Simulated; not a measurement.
# Y_Al (−1) in a 54-atom cell of AlN (F-43m), part 2 of 2

Aim: the structure, spin and electronic states of Y_Al in AlN (F-43m) with charge −1. The model is a cell of 54 host atoms with 1 Al taken out and 1 Y put in.

Plane-wave PAW DFT, r2SCAN; relaxation and single points of a defect supercell at fixed charge in a uniform background.

So far: Set-up; Relaxing the atoms, r2SCAN.

## Step 3: Single point

Level of this step: plane-wave PAW DFT, r2SCAN; single point of a charged defect supercell on the structure relaxed with r2SCAN; PAW set soft_1.

Defect states can disperse in a cell of this size, so the energy is taken again at a 2×2×2 shifted mesh, on the relaxed structure. This run also reports how far each state near the gap is spread, and the spin density at the nuclei.

The sampling is now a 2×2×2 shifted mesh.

qm1_M1.point/input.yaml

```yaml
crystal:
  checkpoint: "../qm1_M1.relax.run"
  host: checkpoint
total_charge: -1
basis:
  ecutwfc: 500
  xc_grid: 2
hamiltonian:
  xc: r2scan
  pseudopotentials: { kind: paw, paw: { folder: soft_1 } }
kpoints:
  mp_grid: { grid: [2, 2, 2], shift: [0.5, 0.5, 0.5] }
magnetization:
  spin_polarized: true
  initial_magnetization: 1
  spin_locking: { lock_magnetization: hard }
scf:
  occupations: { method: fermi_dirac, width: 0.01 }
  max_iter: 60
output:
  forces: true
  eigenvalues: true
  charged_corrections:
    epsilon: 4.64
    static_epsilon: 8.51
    defect_position: [0.333333, 0.666667, 0.666667]
  eigenstates: { localisation: true }
  populations: true
  efg: {}
  band_densities: [{ bands: [v1, v1] }, { bands: [c1, c1] }]
  write_density: true
  write_potential: true
  volumetric_format: npy
checkpoint:
  read: "../qm1_M1.relax.run"
  write: "../qm1_M1.point.run"
  compress: false
  write_wavefunctions: false
  write_every: 100000
```

Run with:

```
> dft run input.yaml --threads 4 --pin off --max-ram 7536MiB --backend cpu --events-out ev --progress --plain --runs-dir out
```

Numbers of over 12 decimals in the logs are rounded to 6 here.

Log:

```text
[...]
crystal.checkpoint: the structure is that of <dir>, a `relax` run, at its step 7: its result, under r2scan at a charge of -1 e; 54 atoms read, 0 with a starting moment; crystal.structure_sha256 for this input is
Y: output.efg is read without spin–orbit coupling, which moves field gradients at and beside such atoms by some per cent and up to a factor of two; PAW files take it under magnetization.noncollinear and magnetization.spin_orbit
[...]
Crystal: 54 atoms, lattice volume = 563.102 Å³
Basis set: ecut = 500 eV, 14331 PW (Γ), exchange–correlation on 144×144×144 points (8 copies of the dense FFT grid, shifted against one another)
Bands: 167, of which v1, the nominal top of the filled ones, is band 113 counted from 1 (112 counted from 0)
Symmetry: 1 space group operations
[...]
k-points: 4 of 8 (time reversal used)
[...]
Stability of the state it starts from, as read at its close in the collinear treatment: not read, because the mixer in use, unlike msr1, does not test its closes by its own steps (another_mixer); its run was given moments
Starting moments: Σ|m| = 1 μB on 54 of 54 sites; this step starts from the density that it was given
[...]
SCF iter  11: F=-28373.556275 eV  HF=-28373.556275 eV  |F-HF|=9.20e-10  |Δ(HF+E_count)|=   5.32e-9  Δρ=9.61e-7 (↑9.61e-7 ↓9.43e-7)  dr2=1.41e-8  dr2_τ=1.58e-10  dr2_m=1.96e-10  M=1.000 μB ∫|m|=1.074 μB  ethr=2.02e-11  ⟨swp⟩=6.0  Hψ=5545  notcnv=0
SCF 1 converged in 11 iterations: F = -28373.556275 eV  dr2 = 1.41e-8
[...]
this state was not tested for a lower state beside it, because the mixer in use, unlike msr1, does not test its closes by its own steps (another_mixer; see scf.mixing.algorithm and scf.lower_state_search)
SCF converged after 11 iterations
Magnetization: 1.0000 μB (113.0000 up, 112.0000 down)
Absolute magnetization: 1.0746 μB (∫|ρ↑−ρ↓|, with the PAW one-centre terms)
[...]
Per-site moments (μB) at R_I (Å): [(0.000931018, 0.779571), (0.0017616, 0.782381), (0.000916833, 0.780157), [... 51 left out ...]
Free energy (F): -28373.556275 eV
[...]
Internal energy: -28373.556275 eV  (E = F + TS)
E sigma→0 (E₀):  -28373.556275 eV
Fermi energy:    11.154715 (↑ 11.323729, ↓ 9.441490) eV
[...]
--- Forces (eV/Å), atoms counted from 1 ---
  atom   1  Al     0.05441212     0.06670475     0.06856142
  atom   2  N     -0.03717165    -0.02738662    -0.02774595
  [... 15 atoms left out ...]
  atom  18  N     -0.12766965     0.07630985     0.07807226
  [... 4 atoms left out ...]
  atom  23  Al     0.06074161    -0.05504135     0.06587840
  [... 6 atoms left out ...]
  atom  30  N     -0.12633794    -0.06768924     0.14128889
  atom  31  Al     0.06326700     0.06650935    -0.05651701
  [... 2 atoms left out ...]
  atom  34  N     -0.12524905     0.14002175    -0.06860011
  atom  35  Y      0.37528917    -0.18100278    -0.18547634
  atom  36  N     -0.25288586    -0.00417736    -0.00543235
  [... 10 atoms left out ...]
  atom  47  Al    -0.23001731     0.28583835    -0.25079819
  [... 3 atoms left out ...]
  atom  51  Al    -0.22939871    -0.25071696     0.28516828
  [... 1 atom left out ...]
  atom  53  Al     0.25409825     0.25616588     0.25712416
  [... 1 atom left out ...]
  max |Σ_I F_I| component: 1.22e-2 eV/Å
--- PAW observables at the nuclei: V_zz in 10²¹ V/m², potentials from the cell's mean, atoms counted from 1 ---
  [... 34 lines on atoms farther from the defect left out ...]
  atom  18  N  V_zz =    -3.242984   η = 0.0195   by run symmetry: allowed
            electrostatic potential = -517.684734 V   contact ρ = 1411.399771 e/Å³   contact ρ_s (e/Å³): all electrons +0.061725, valence +0.078415
  [... 8 lines on atoms farther from the defect left out ...]
  atom  23  Al V_zz =    +0.982304   η = 0.5330   by run symmetry: allowed
[...]
atom  30  N  V_zz =    -3.283712   η = 0.0387   by run symmetry: allowed
[...]
atom  31  Al V_zz =    +0.983716   η = 0.5348   by run symmetry: allowed
[...]
atom  34  N  V_zz =    -3.289355   η = 0.0389   by run symmetry: allowed
[...]
atom  35  Y  V_zz =    -5.890078   η = 0.2583   by run symmetry: allowed
[...]
atom  36  N  V_zz =    -3.176670   η = 0.0244   by run symmetry: allowed
[...]
atom  47  Al V_zz =    -0.706461   η = 0.3899   by run symmetry: allowed
[...]
atom  51  Al V_zz =    -0.706580   η = 0.3948   by run symmetry: allowed
[...]
atom  53  Al V_zz =    -0.668295   η = 0.3504   by run symmetry: allowed
[...]
--- Charged-cell corrections in eV (Makov–Payne, q = -1.000 e, ε = 4.640 of the electrons, 8.510 with the ions) ---
[...]
E_corr1          = +0.542727  (monopole, q²α_M/2εL)
  F Makov-Payne    = n/a  (the rows are of the electrons' constant alone; dft place-levels tells what screens the charge)
[...]
--- Band table (eV; the first three rows and the last of 8) ---
[...]
[... further k-points left out ...]
--- Löwdin populations: 54 sites ---
  site symbol       q [e]    m [muB]
     0     Al      1.9034     0.0098
     1      N      6.0501     0.0032
  [... 15 atoms left out ...]
    17      N      6.0190     0.0241
  [... 4 atoms left out ...]
    22     Al      1.9070     0.0123
  [... 6 atoms left out ...]
    29      N      5.9937     0.0080
    30     Al      1.9070     0.0123
  [... 2 atoms left out ...]
    33      N      5.9937     0.0080
    34      Y     10.1762     0.1603
    35      N      5.9949     0.0074
  [... 10 atoms left out ...]
    46     Al      1.9615     0.0956
  [... 3 atoms left out ...]
    50     Al      1.9616     0.0957
  [... 1 atom left out ...]
    52     Al      1.9646     0.0996
  [... 1 atom left out ...]
  spilling = 0.008181 (of n_electrons = 225.000000)
--- Band densities, each state counted as filled ---
  window                                       electrons  max residual (eV)  cut levels
  bands: [v1, v1]                    1.000000 + 1.000000             2.6e-4           0
  bands: [c1, c1]                    1.000000 + 1.000000             2.9e-4           0
```

Run time: 2.2 min. Hardware: 4 threads of Arm Neoverse V1, shared host; peak memory 3.1 GiB; 8.4 min of CPU time.

Reading the cycles: dr2 is the Hartree energy of the density residual (eV), the measure of convergence; HF is the Harris–Foulkes estimate of the energy, which meets the free energy F at convergence.

Under r2SCAN at a 2×2×2 shifted mesh the largest force component on this structure is 0.38 eV/Å, so it isn't at rest in these settings.

From eigenstates.tsv, first k-point; energies on the run's zero. The participation number counts the atoms that a state is spread over, of 54; bands count from 0.

```
spin  band  energy (eV)  occupation  participation  largest share on  share
down   106        6.729        1.00           26.3               N42   0.07
down   107        6.888        1.00           34.0               N38   0.05
down   108        6.924        1.00           28.4               N46   0.07
down   109        7.263        1.00            5.7               N36   0.38
down   110        7.412        1.00            6.8               N18   0.32
down   111        7.420        1.00            6.4               N34   0.29
down   112       11.988        0.00           43.0               Y35   0.07
down   113       12.143        0.00           46.6               Y35   0.06
down   114       12.158        0.00           44.6               Y35   0.07
down   115       12.306        0.00           52.5               N10   0.03
down   116       12.749        0.00           39.0               Y35   0.09
  up   107        6.877        1.00           33.9               N38   0.05
  up   108        6.913        1.00           29.0               N46   0.07
  up   109        7.244        1.00            5.7               N36   0.38
  up   110        7.365        1.00            7.8               N18   0.29
  up   111        7.406        1.00            6.4               N34   0.27
  up   112       10.963        1.00           14.8               Y35   0.12
  up   113       12.034        0.00           42.9               Y35   0.07
  up   114       12.096        0.00           44.1               Y35   0.07
  up   115       12.210        0.00           47.8              Al27   0.04
  up   116       12.505        0.00           47.7               Y35   0.05
  up   117       12.726        0.00           39.4               Y35   0.08
```

Under r2SCAN at the first k-point of a 2×2×2 shifted mesh, the highest filled state is spin up, spread over 15 of 54 atoms, and the lowest empty one, 1.02 eV above it, is spin down, spread over 43 of 54 atoms.

Valence electrons by atom (Löwdin), nearest atoms first, with the excess over far atoms of the same element, which can also hold differences between inequivalent host sites (the log counts sites from 0):

```csv
atom,distance from the centre (Å),electrons,excess
Y35,0.03,10.176,-
N36,2.13,5.995,-0.065
N30,2.15,5.994,-0.066
N34,2.15,5.994,-0.066
N18,2.18,6.019,-0.041
Al53,3.04,1.965,0.064
Al47,3.05,1.962,0.061
Al51,3.05,1.962,0.061
```

The largest moments in the atoms' spheres: Y35 0.04, N46 0.02, N52 0.02, N48 0.02, N18 0.01, Al53 0.01 μB.

Isotropic hyperfine couplings from the contact spin densities (Fermi contact term with core polarisation, no dipolar part), the largest:

| atom | isotope | distance from the centre (Å) | contact spin density (e/Å³) | A (MHz) |
| --- | --- | --- | --- | --- |
| N46 | 14N | 3.69 | 0.432 | 20.7 |
| N52 | 14N | 3.69 | 0.421 | 20.2 |
| N48 | 14N | 3.68 | 0.421 | 20.1 |
| Al53 | 27Al | 3.04 | 0.108 | 18.6 |
| Y35 | 89Y | 0.03 | 0.492 | -16.0 |
| Al51 | 27Al | 3.05 | 0.0840 | 14.5 |
| Al47 | 27Al | 3.05 | 0.0835 | 14.4 |
| Al9 | 27Al | 5.34 | 0.0659 | 11.4 |
| Al15 | 27Al | 5.34 | 0.0527 | 9.1 |
| Al11 | 27Al | 5.34 | 0.0526 | 9.1 |

Spin density in the ac plane at fractional y = 0.667, through the centre, with atoms of Al and Y within 0.45 Å of it.

Values in e/Å³, 13 rows by 16 columns, each cell a mean:
```
0.000 0.002 0.003 0.003 0.002 0.001 0.000 0.001 0.001 0.001 0.001 0.000 0.001 0.001 0.001 0.000
0.000 0.002 0.002 0.003 0.003 0.001 0.000 0.001 0.002 0.001 0.001 0.000 0.000 0.001 0.001 0.001
0.000 0.002 0.001 0.003 0.002 0.004 0.001 0.001 0.001 0.001 0.001 0.000 0.000 0.000 0.001 0.001
0.000 0.002 0.001 0.015 0.034 0.010 0.005 0.001 0.003 0.002 0.001 0.001 0.001 0.000 0.000 0.000
0.000 0.002 0.002 0.004 0.016 0.009 0.005 0.022 0.043 0.037 0.008 0.001 0.001 0.000 0.000 0.000
0.001 0.001 0.003 0.003 0.002 0.008 0.005 0.025 0.069 0.074 0.032 0.001 0.001 0.001 0.001 0.001
0.001 0.000 0.001 0.003 0.002 0.002 0.001 0.004 0.036 0.065 0.034 0.000 0.004 0.002 0.000 0.001
0.000 0.000 0.000 0.001 0.001 0.001 0.000 0.000 0.002 0.018 0.016 0.000 0.006 0.003 0.000 0.000
0.000 0.000 0.001 0.000 0.000 0.000 0.000 0.001 0.002 0.001 0.000 0.000 0.002 0.001 0.000 0.000
0.000 0.000 0.001 0.001 0.001 0.000 0.000 0.001 0.001 0.001 0.001 0.001 0.001 0.001 0.001 0.001
0.001 0.000 0.001 0.001 0.001 0.000 0.000 0.001 0.001 0.001 0.000 0.000 0.000 0.000 0.001 0.001
0.001 0.000 0.000 0.000 0.000 0.000 0.000 0.000 0.001 0.001 0.001 0.000 0.000 0.000 0.000 0.001
0.000 0.001 0.001 0.001 0.000 0.000 0.000 0.001 0.001 0.000 0.000 0.000 0.000 0.000 0.000 0.000
```
Columns run along a (9.3 Å), rows up along c (9.3 Å). Atoms in or near the plane, at fractional coordinates: Al at (0.99, 0.00), Al at (0.00, 0.33), Al at (0.99, 0.67), Al at (0.33, 0.00), Al at (0.33, 0.33), Y at (0.33, 0.66), Al at (0.67, 0.00), Al at (0.67, 0.34), Al at (0.67, 0.66).

Electrostatic potential energy in the ac plane at fractional y = 0.667, through the centre, with atoms of Al and Y within 0.45 Å of it. With pseudopotentials it is smooth inside the atoms' cores, unlike the true potential.

Ten even steps from '_' (-18 eV) to '@' (16 eV), each cell a mean:
```
%%++--**####**--**%%++--**####====%%%%====####**==**
------**##%%##++--==----**##%%##==--==--==##%%##**==
**++**##########**++++**##%%%%%%##**++++**##%%%%%%##
##**##################**##%%%%%%%%%%##**####%%##%%%%
##****####**++++**####++**####**######====####******
++****####++..__..--**********==--==**++--++**==----
++==**####==________::**####++--++++==++******==++##
@@====####++__________--**##++--%%@@**==**####==++@@
%%++--**####--__________++####==++%%%%==++####**==**
==----**####**--________++####**======--==######**==
++++++########**++--::--**##%%%%##++====**##%%%%##**
##****##%%%%########****##############**####%%######
##**====####****##############****####++==**####****
==**==--++**==--==++##****##++----==++**==++**++----
++==++******--==++==++******++--****==++******====**
@@++==**####==**@@%%==++####**--##@@##==**####++==%%
@@##--++####++==##@@++==##%%##++==####====####**==++
====--++######++==++==--**##%%##++====--==##%%##**==
++==++**########**====++####%%%%##**++++**##%%%%####
####**##############****##%%%%##%%%%##**############
##**====####******##++==**####****####==--**##******
==**==--++**==----++**--==****----==**++--++**==----
++==********--++##====******++--**++==++******==++##
@@++==######==++@@@@==++####**--%%@@##--**####==++@@
```
Columns run along a (9.3 Å; values clipped at the 3rd and 97th percentile), rows up along c (9.3 Å). Atoms in or near the plane, at fractional coordinates: Al at (0.99, 0.00), Al at (0.00, 0.33), Al at (0.99, 0.67), Al at (0.33, 0.00), Al at (0.33, 0.33), Y at (0.33, 0.66), Al at (0.67, 0.00), Al at (0.67, 0.34), Al at (0.67, 0.66).

Valence density in the ac plane at fractional y = 0.667, through the centre, with atoms of Al and Y within 0.45 Å of it. It is the smooth field of the valence electrons, not physical close to the nuclei.

Values in e/Å³, 13 rows by 16 columns, each cell a mean:
```
0.1 0.2 0.2 0.1 0.1 0.1 0.2 0.2 0.2 0.1 0.1 0.1 0.2 0.1 0.1 0.1
0.5 0.5 0.2 0.1 0.1 0.3 0.5 0.4 0.2 0.1 0.2 0.5 0.4 0.2 0.1 0.2
0.6 0.9 0.5 0.3 0.5 0.4 0.6 0.9 0.5 0.2 0.2 0.8 1.2 0.6 0.2 0.2
0.3 0.6 0.5 0.7 2.5 2.6 1.1 0.5 0.5 0.3 0.1 0.4 0.8 0.8 0.3 0.1
0.1 0.2 0.2 0.3 2.0 3.2 2.8 0.6 0.2 0.2 0.1 0.1 0.2 0.3 0.2 0.1
0.3 0.3 0.2 0.1 0.3 1.1 1.4 0.5 0.2 0.2 0.2 0.3 0.3 0.1 0.1 0.2
0.5 1.0 0.6 0.2 0.1 0.3 0.5 0.5 0.2 0.2 0.2 0.6 0.9 0.5 0.2 0.2
0.3 0.9 1.1 0.5 0.2 0.2 0.6 0.9 0.6 0.2 0.1 0.5 1.0 0.9 0.4 0.1
0.1 0.3 0.4 0.3 0.1 0.1 0.2 0.5 0.4 0.2 0.1 0.1 0.3 0.4 0.3 0.1
0.2 0.2 0.1 0.1 0.1 0.2 0.2 0.2 0.1 0.1 0.2 0.2 0.2 0.1 0.1 0.1
0.5 0.8 0.4 0.1 0.1 0.4 0.7 0.6 0.2 0.1 0.2 0.7 0.7 0.3 0.1 0.2
0.4 1.1 1.1 0.4 0.2 0.3 0.9 1.2 0.6 0.2 0.2 0.7 1.3 0.8 0.3 0.1
0.1 0.4 0.6 0.4 0.2 0.1 0.3 0.6 0.5 0.2 0.1 0.2 0.5 0.6 0.3 0.1
```
Columns run along a (9.3 Å), rows up along c (9.3 Å). Atoms in or near the plane, at fractional coordinates: Al at (0.99, 0.00), Al at (0.00, 0.33), Al at (0.99, 0.67), Al at (0.33, 0.00), Al at (0.33, 0.33), Y at (0.33, 0.66), Al at (0.67, 0.00), Al at (0.67, 0.34), Al at (0.67, 0.66).

From the caveats of place-levels on the r2SCAN run of this state at a 2×2×2 shifted mesh, each cut to its opening words:

- charge −1 (1 μB): it parts from the run at its places by a charge that spreads by about 1.5 Å along one vector (1.3 Å or more is wide), by its potential at epsilon 4.64, taken [...]
- charge −1 (1 μB): a band-filling correction moves a carrier to the host's band edge, which changes its energy by -0.044 eV
- charge −1 (1 μB): its alignment with the host at atomic sites is doubtful: the mean over the far sites moves by +0.2561 eV from their farther parts to their nearer, more than [...]
- charge −1 (1 μB): the host's ions (past the first shell or, of a walk that freed a part, those that it held) aren't shown at rest: they stand up to 0.072 Å off their sites, 1.13 [...]
- charge −1 (1 μB): flagged: stability check not made

## Step 4: Results

* charge: −1
* total moment: 1.00 μB, locked in the input
* energy gained in the first finished relaxation of this state as set up: 5.95 eV, from the randomly displaced start
* largest displacement from the ideal sites: 0.29 Å
* neighbours of Y35: N 2.14, N 2.14, N 2.15, N 2.19, Al 3.04, Al 3.04, Al 3.04 Å
* move of Y35 off its site: 0.02 Å
* highest filled state at the first k-point: spin up, spread over 15 of 54 atoms
* lowest empty state at the first k-point: 1.02 eV above it, spin down, spread over 43 of 54 atoms

At charge −1 the cell relaxes by 5.95 eV from its start (a figure that depends in part on that start) in its first finished relaxation; after the last one (r2SCAN) atoms stand up to 0.29 Å from the ideal sites; at the first k-point the highest filled state is spread over 15 of 54 atoms and the lowest empty one lies 1.02 eV above it. place-levels (r2SCAN) holds charge −1 at 1 μB, and puts (0/−1) at 4.58 eV (with band filling) above the valence top, with a gap of 3.92 eV. The energy fell by 5.947 eV from the randomly displaced start; against the sites as typed, N18 ends farthest off, by 0.29 Å, once the mean shift is taken out. Against a neutral run at the same places, place-levels reads the difference in charge as wide (1.53 Å where it is widest against the cell, wide from 1.31 Å); the carrier so read can be that of either run. Under r2SCAN at a 2×2×2 shifted mesh, the place-levels run that reads this state adds a band-filling term of -0.04 eV, which it does where it finds carriers beyond a band edge of the host. Under r2SCAN the spin or a carrier reads as spread out; as far as it is, those hyperfine couplings shrink as the cell grows and aren't those of a centre alone. Keep in mind: r2SCAN makes the gap too small and tends to spread out bound carriers; force components of up to 0.38 eV/Å remain in a run at the final settings.

[Logs are printed without paths, hosts, clocks, repeated set-up lines and the standing remarks that a program may print on its own settings, such as how far it seeks lower states.]

[Hosts, paths, dates, database ids (printed as entryN), source tags and the programs' standing remarks are cut or masked in the printed files.]

[A defect's name tells the site on which it was built; relaxed atoms can leave that site.]

[For some hosts the program warned that the k-mesh of the response run may be too coarse for force constants and the static dielectric constant; such warnings are not shown here.]
